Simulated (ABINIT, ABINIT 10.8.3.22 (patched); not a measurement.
**Quasiparticle gap of H (Cmce) in ABINIT**

How does a plane-wave GW calculation on H (Cmce) run from the first input to the gap?

Calculated with ABINIT 10.8.3.22 (patched build); PBEsol and many-body steps on it, plane waves.

This is a report of a sequence of runs, with most program output left out.

## 1. The starting structure

The structure is orthorhombic, space group Cmce (No. 64). The conventional cell has a = 5.247 Å, b = 5.134 Å, c = 4.142 Å, α = 90.00°, β = 90.00°, γ = 90.00°. Nearest to H lie 1 H at 0.74 Å.

The cell and positions are those that the Materials Project relaxed with its own functionals (PBE, PBE+U or r2SCAN), kept fixed.

## 2. Ground state

This step: ABINIT 10.8.3.22 (patched build); DFT, PBEsol, plane waves, norm-conserving pseudopotentials.

The ground-state density comes first.

The input, run.abi:

```
acell 3*1.0 Angstrom
rprim 
  2.623481379900 -2.566904816800 0.000000000000
  2.623481379900 2.566904816800 0.000000000000
  0.000000000000 0.000000000000 4.141818000000
ntypat 1
znucl 1
natom 4
typat 1 1 1 1
xred 
  0.953295630000 0.046704370000 0.068508890000
  0.453295630000 0.546704370000 0.431491110000
  0.546704370000 0.453295630000 0.568508890000
  0.046704370000 0.953295630000 0.931491110000
pp_dirpath "pseudos"
pseudos "H.upf"
ecut 32
ngkpt 6 6 6
nshiftk 1
shiftk 0 0 0
kptopt 1
chksymbreak 0
nband 8
occopt 1
tolvrs 1e-10
nstep 60
prtwf 0
optforces 0
optstress 0
indata_prefix "in"
outdata_prefix "out"
tmpdata_prefix "tmp"
```

Started as:

```
> abinit run.abi > log
```

Wall time 32 s (1 MPI rank of Intel Xeon Platinum 8259CL at 2.50GHz (Skylake/Cascade Lake), shared host); peak memory 0.09 GiB.

Numbers from this step:

```yaml
total_energy: -62.4554 eV
gap: 9.148 eV
k_of_the_valence_top: 0, 0, 0
k_of_the_conduction_bottom: 0.5, 0, 0.5
least_direct_gap: 9.771 eV
```

The gap is indirect, with the least direct gap 0.62 eV higher.

## 3. Bands along the symmetry lines

Levels along a band path, at the cheap level, show where the edges lie and whether the meshes to come will hold them.

The input, run.abi:

```
acell 3*1.0 Angstrom
rprim 
  2.623481379900 -2.566904816800 0.000000000000
  2.623481379900 2.566904816800 0.000000000000
  0.000000000000 0.000000000000 4.141818000000
ntypat 1
znucl 1
natom 4
typat 1 1 1 1
xred 
  0.953295630000 0.046704370000 0.068508890000
  0.453295630000 0.546704370000 0.431491110000
  0.546704370000 0.453295630000 0.568508890000
  0.046704370000 0.953295630000 0.931491110000
pp_dirpath "pseudos"
pseudos "H.upf"
ecut 32
iscf -2
irdden 1
kptopt 0
nkpt 92
kpt 
  0.00000000 0.00000000 0.00000000
  0.06250000 0.06250000 0.00000000
  0.12500000 0.12500000 0.00000000
  0.18750000 0.18750000 0.00000000
  0.25000000 0.25000000 0.00000000
  0.31250000 0.31250000 0.00000000
  0.37500000 0.37500000 0.00000000
  0.43750000 0.43750000 0.00000000
  0.50000000 0.50000000 0.00000000
  0.49866669 0.50133331 0.00000000
  0.49733339 0.50266661 0.00000000
  0.49600008 0.50399992 0.00000000
  0.49466677 0.50533323 0.00000000
  0.49333346 0.50666654 0.00000000
  0.49200015 0.50799985 0.00000000
  0.49066685 0.50933315 0.00000000
  0.48933354 0.51066646 0.00000000
  -0.48933354 0.48933354 0.00000000
  -0.42816685 0.42816685 0.00000000
  -0.36700015 0.36700015 0.00000000
  -0.30583346 0.30583346 0.00000000
  -0.24466677 0.24466677 0.00000000
  -0.18350008 0.18350008 0.00000000
  -0.12233339 0.12233339 0.00000000
  -0.06116669 0.06116669 0.00000000
  0.00000000 0.00000000 0.00000000
  0.00000000 0.00000000 0.06250000
  0.00000000 0.00000000 0.12500000
  0.00000000 0.00000000 0.18750000
  0.00000000 0.00000000 0.25000000
  0.00000000 0.00000000 0.31250000
  0.00000000 0.00000000 0.37500000
  0.00000000 0.00000000 0.43750000
  0.00000000 0.00000000 0.50000000
  -0.06116669 0.06116669 0.50000000
  -0.12233339 0.12233339 0.50000000
  -0.18350008 0.18350008 0.50000000
  -0.24466677 0.24466677 0.50000000
  -0.30583346 0.30583346 0.50000000
  -0.36700015 0.36700015 0.50000000
  -0.42816685 0.42816685 0.50000000
  -0.48933354 0.48933354 0.50000000
  0.48933354 0.51066646 0.50000000
  0.49066685 0.50933315 0.50000000
  0.49200015 0.50799985 0.50000000
  0.49333346 0.50666654 0.50000000
  0.49466677 0.50533323 0.50000000
  0.49600008 0.50399992 0.50000000
  0.49733339 0.50266661 0.50000000
  0.49866669 0.50133331 0.50000000
  0.50000000 0.50000000 0.50000000
  0.50000000 0.50000000 0.43750000
  0.50000000 0.50000000 0.37500000
  0.50000000 0.50000000 0.31250000
  0.50000000 0.50000000 0.25000000
  0.50000000 0.50000000 0.18750000
  0.50000000 0.50000000 0.12500000
  0.50000000 0.50000000 0.06250000
  0.50000000 0.50000000 0.00000000
  0.00000000 0.00000000 0.00000000
  0.00000000 0.06250000 0.00000000
  0.00000000 0.12500000 0.00000000
  0.00000000 0.18750000 0.00000000
  0.00000000 0.25000000 0.00000000
  0.00000000 0.31250000 0.00000000
  0.00000000 0.37500000 0.00000000
  0.00000000 0.43750000 0.00000000
  0.00000000 0.50000000 0.00000000
  0.00000000 0.50000000 0.06250000
  0.00000000 0.50000000 0.12500000
  0.00000000 0.50000000 0.18750000
  0.00000000 0.50000000 0.25000000
  0.00000000 0.50000000 0.31250000
  0.00000000 0.50000000 0.37500000
  0.00000000 0.50000000 0.43750000
  0.00000000 0.50000000 0.50000000
  0.00000000 0.43750000 0.50000000
  0.00000000 0.37500000 0.50000000
  0.00000000 0.31250000 0.50000000
  0.00000000 0.25000000 0.50000000
  0.00000000 0.18750000 0.50000000
  0.00000000 0.12500000 0.50000000
  0.00000000 0.06250000 0.50000000
  0.00000000 0.00000000 0.50000000
  0.06250000 0.06250000 0.50000000
  0.12500000 0.12500000 0.50000000
  0.18750000 0.18750000 0.50000000
  0.25000000 0.25000000 0.50000000
  0.31250000 0.31250000 0.50000000
  0.37500000 0.37500000 0.50000000
  0.43750000 0.43750000 0.50000000
  0.50000000 0.50000000 0.50000000
istwfk *1
nband 9
nbdbuf 2
tolwfr 1e-08
nstep 40
prtwf 0
prtvol 0
indata_prefix "in"
outdata_prefix "out"
tmpdata_prefix "tmp"
```

Started as:

```
> abinit run.abi > log
```

Run time: 25 s. Hardware: 1 MPI rank; peak memory 0.1 GiB.

This step gave:

```
gap                        : 9.148 eV
k of the valence top       : 0, 0, 0
k of the conduction bottom : 0, 0.5, 0.5
least direct gap           : 9.771 eV
```

The gap is 9.148 eV, as in the run before at this level.

Electronic bands along the path, in eV, zero at the top of the highest filled band; v1 is the highest filled band, c1 the lowest empty one:

| point | v2 | v1 | c1 | c2 | c3 | c4 |
| --- | --- | --- | --- | --- | --- | --- |
| Γ | -1.82 | 0.00 | 11.30 | 12.61 | 13.07 | 15.15 |
| halfway | -1.26 | -0.21 | 10.70 | 11.40 | 12.39 | 13.93 |
| Y | -0.59 | -0.42 | 9.48 | 10.30 | 14.10 | 15.38 |
| halfway | -0.59 | -0.42 | 9.48 | 10.30 | 14.10 | 15.38 |
| F0 | -0.59 | -0.42 | 9.48 | 10.31 | 14.09 | 15.38 |
| jump to Δ0 | -0.59 | -0.42 | 9.48 | 10.31 | 14.09 | 15.38 |
| halfway | -1.21 | -0.29 | 10.66 | 11.76 | 12.80 | 13.05 |
| Γ | -1.82 | 0.00 | 11.30 | 12.61 | 13.07 | 15.15 |
| halfway | -1.56 | -0.26 | 10.54 | 11.45 | 13.99 | 15.67 |
| Z | -0.91 | -0.91 | 10.42 | 10.42 | 15.55 | 15.55 |
| halfway | -0.65 | -0.65 | 9.75 | 9.75 | 13.91 | 13.91 |
| B0 | -0.41 | -0.41 | 10.90 | 10.90 | 12.47 | 12.47 |
| jump to G0 | -0.41 | -0.41 | 10.90 | 10.90 | 12.47 | 12.47 |
| halfway | -0.41 | -0.41 | 10.91 | 10.91 | 12.47 | 12.47 |
| T | -0.41 | -0.41 | 10.92 | 10.92 | 12.47 | 12.47 |
| halfway | -0.52 | -0.39 | 9.92 | 10.85 | 12.21 | 13.09 |
| Y | -0.59 | -0.42 | 9.48 | 10.30 | 14.10 | 15.38 |
| jump to Γ | -1.82 | 0.00 | 11.30 | 12.61 | 13.07 | 15.15 |
| halfway | -1.50 | -0.17 | 11.35 | 11.57 | 12.39 | 14.59 |
| S | -0.76 | -0.76 | 10.73 | 10.73 | 13.82 | 13.82 |
| halfway | -0.70 | -0.70 | 9.81 | 9.81 | 14.74 | 14.74 |
| R | -0.62 | -0.62 | 9.15 | 9.15 | 15.85 | 15.85 |
| halfway | -0.77 | -0.77 | 9.79 | 9.79 | 15.36 | 15.36 |
| Z | -0.91 | -0.91 | 10.42 | 10.42 | 15.55 | 15.55 |
| halfway | -0.65 | -0.65 | 10.04 | 10.04 | 13.12 | 13.12 |
| T | -0.41 | -0.41 | 10.92 | 10.92 | 12.47 | 12.47 |

## 4. Empty states on the mesh, 4×4×2 mesh, 33 bands

The sums over transitions need many empty states on a uniform mesh; this step solves for them.

The input, run.abi:

```
acell 3*1.0 Angstrom
rprim 
  2.623481379900 -2.566904816800 0.000000000000
  2.623481379900 2.566904816800 0.000000000000
  0.000000000000 0.000000000000 4.141818000000
ntypat 1
znucl 1
natom 4
typat 1 1 1 1
xred 
  0.953295630000 0.046704370000 0.068508890000
  0.453295630000 0.546704370000 0.431491110000
  0.546704370000 0.453295630000 0.568508890000
  0.046704370000 0.953295630000 0.931491110000
pp_dirpath "pseudos"
pseudos "H.upf"
ecut 32
ngkpt 4 4 2
nshiftk 1
shiftk 0 0 0
kptopt 1
chksymbreak 0
iscf -2
irdden 1
istwfk *1
nband 33
nbdbuf 4
tolwfr 1e-09
nstep 60
prtvol 0
indata_prefix "in"
outdata_prefix "out"
tmpdata_prefix "tmp"
```

Started as:

```
> abinit run.abi > log
```

Wall time 20 s (1 MPI rank); peak memory 0.08 GiB.

Numbers from this step:

- gap: 9.148 eV
- k of the valence top: 0, 0, 0
- k of the conduction bottom: 0.5, 0, 0.5
- least direct gap: 9.771 eV
- k points computed: 14
- lowest point of the top converged band, above the valence top: 35.95 eV

On this mesh the gap is 9.148 eV.

## 5. Screening, 4×4×2 mesh, 29 bands, screening to 98 eV

The RPA dielectric matrix is built and inverted for each q.

This step: RPA screening on PBEsol, plane waves, norm-conserving pseudopotentials.

Edit run.abi of step 4 so:

```diff
@@ -22,10 +22,11 @@
 chksymbreak 0
-iscf -2
-irdden 1
 istwfk *1
-nband 33
-nbdbuf 4
-tolwfr 1e-09
-nstep 60
-prtvol 0
+occopt 1
+irdwfk 1
+optdriver 3
+nband 29
+ecuteps 3.6
+inclvkb 2
+awtr 1
+symchi 1
 indata_prefix "in"
```

Started as:

```
> abinit run.abi > log
```

Wall time 14 s (1 MPI rank); peak memory 0.26 GiB.

Numbers from this step:

```
ε∞ with local fields, on this mesh, along the program's q direction : 1.381
the same without local fields                                       : 1.500
plasma frequency                                                    : 9.943 eV
plane waves in the screening matrix                                 : 123
```

Local fields lower ε∞ by 8 %. On a Γ-centred mesh this coarse the value itself is usually too large, while a short band sum pulls it down.

## 6. Self-energy, 4×4×2 mesh, 29 bands, screening to 98 eV

The self-energy is evaluated for the states that the input lists, and the levels follow from it, in one-shot runs by the linearised quasiparticle equation.

This step: G0W0 on PBEsol, plane waves, norm-conserving pseudopotentials.

Edit run.abi of step 5 so:

```diff
@@ -25,8 +25,17 @@
 irdwfk 1
-optdriver 3
+optdriver 4
 nband 29
+gwcalctyp 0
+ecutsigx 32
+symsigma 1
+nkptgw 2
+kptgw 
+  0.0000000000 0.0000000000 0.0000000000
+  0.5000000000 0.0000000000 0.5000000000
+bdgw 
+  1 4
+  1 4
 ecuteps 3.6
-inclvkb 2
-awtr 1
-symchi 1
+irdscr 1
+ppmodel 1
 indata_prefix "in"
```

Started as:

```
> abinit run.abi > log
```

Run time: 7.3 s. Hardware: 1 MPI rank; peak memory 0.27 GiB.

Numbers from this step:

| Property | Result |
| --- | --- |
| G0W0 gap on the points computed | 14.86 eV |
| starting gap on the mesh | 9.148 eV |
| k of the valence top | 0, 0, 0 |
| k of the conduction bottom | 0.5, 0, 0.5 |
| Z at the valence top | 0.863 |
| Z at the conduction bottom | 0.921 |
| least direct G0W0 gap on the computed points | 15.62 eV |

The gap on the mesh goes from 9.15 eV to 14.86 eV, a correction of +5.71 eV.

Limits: finite bands, cutoff and mesh; coarse k mesh. v1 is the top filled band, c1 the lowest empty one. Levels before and after the correction, in eV, zero at the valence-band top of each column:

|  | conduction bottom | valence top |
| --- | --- | --- |
| Kohn-Sham | 9.15 | 0.00 |
| G0W0 | 14.86 | 0.00 |

|  | level | energy (eV) |
| --- | --- | --- |
| Kohn-Sham | Γ v2 | -1.819 |
| Kohn-Sham | Γ v1 | 0.000 |
| Kohn-Sham | Γ c1 | 11.299 |
| Kohn-Sham | Γ c2 | 12.605 |
| Kohn-Sham | (0.5 0 0.5) v2-v1 | -0.623 |
| Kohn-Sham | (0.5 0 0.5) c1-c2 | 9.148 |
| G0W0 | Γ v2 | -2.187 |
| G0W0 | Γ v1 | 0.000 |
| G0W0 | Γ c1 | 17.635 |
| G0W0 | Γ c2 | 18.342 |
| G0W0 | (0.5 0 0.5) v2-v1 | -0.764 |
| G0W0 | (0.5 0 0.5) c1-c2 | 14.858 |

## 7. Where the time went

Times are wall times on 1 MPI rank of Intel Xeon Platinum 8259CL at 2.50GHz (Skylake/Cascade Lake), shared host, good to a factor of about two.

| step | time | share | memory (GiB) |
| --- | --- | --- | --- |
| ground state | 32 s | 33 % | 0.09 |
| bands along the symmetry lines | 25 s | 25 % | 0.1 |
| empty states on the mesh | 20 s | 20 % | 0.08 |
| screening | 14 s | 15 % | 0.26 |
| self-energy | 7.3 s | 7 % | 0.27 |

## 8. Results

| Item | Value |
| --- | --- |
| PBEsol gap | 9.15 eV, indirect |
| G0W0 gap on the mesh | 14.86 eV |
| GW settings | 4×4×2 mesh, 29 bands, screening to 98 eV, Godby-Needs plasmon pole |
| known limits | not at the basis limit; coarse k mesh |

In words: G0W0 moves the gap on the mesh from 9.15 eV to 14.86 eV (+5.71 eV), with Z of 0.86 and 0.92 at the edges. Local fields lower the RPA ε∞ on this mesh from 1.50 to 1.38; a Γ-centred mesh this coarse tends to raise both, most where the direct gap is narrow, while a short band sum lowers them. Only 2 of the mesh's irreducible points were corrected, so a valley elsewhere could overtake. Bands and cutoff are finite, so the gap is not at the basis limit. The miss can reach some tenths of an eV and take either sign; the mesh is an error of its own. In the G0W0 run levels were corrected at 2 k points alone, so a gap called «on the mesh» is the least over those, and an edge elsewhere would be missed. The 4×4×2 mesh is coarse for this cell, which bears on the long-range parts of exchange and screening.

[Paths, hosts, dates, memory and timing lines, banners, echoed tables and standing remarks are left out of the program output.]

[Logs are printed without paths, hosts, clocks, repeated set-up lines and the standing remarks that a program may print on its own settings, such as how far it seeks lower states.]

[Runs of the session that timed out or met a known fault of the program may be left out.]

[Hosts, paths, dates, database ids (printed as entryN), source tags and the programs' standing remarks are cut or masked in the printed files.]

[G0W0 gaps are taken among the corrected bands and points alone; a level outside them can change the order at an edge.]

[Where the unnamed code stands beside ABINIT at settings called matched, ABINIT's density can come from a denser mesh and the files from another edition; pairs whose starting gaps differed by over 0.03 eV were left out, so agreement reads better than it is.]
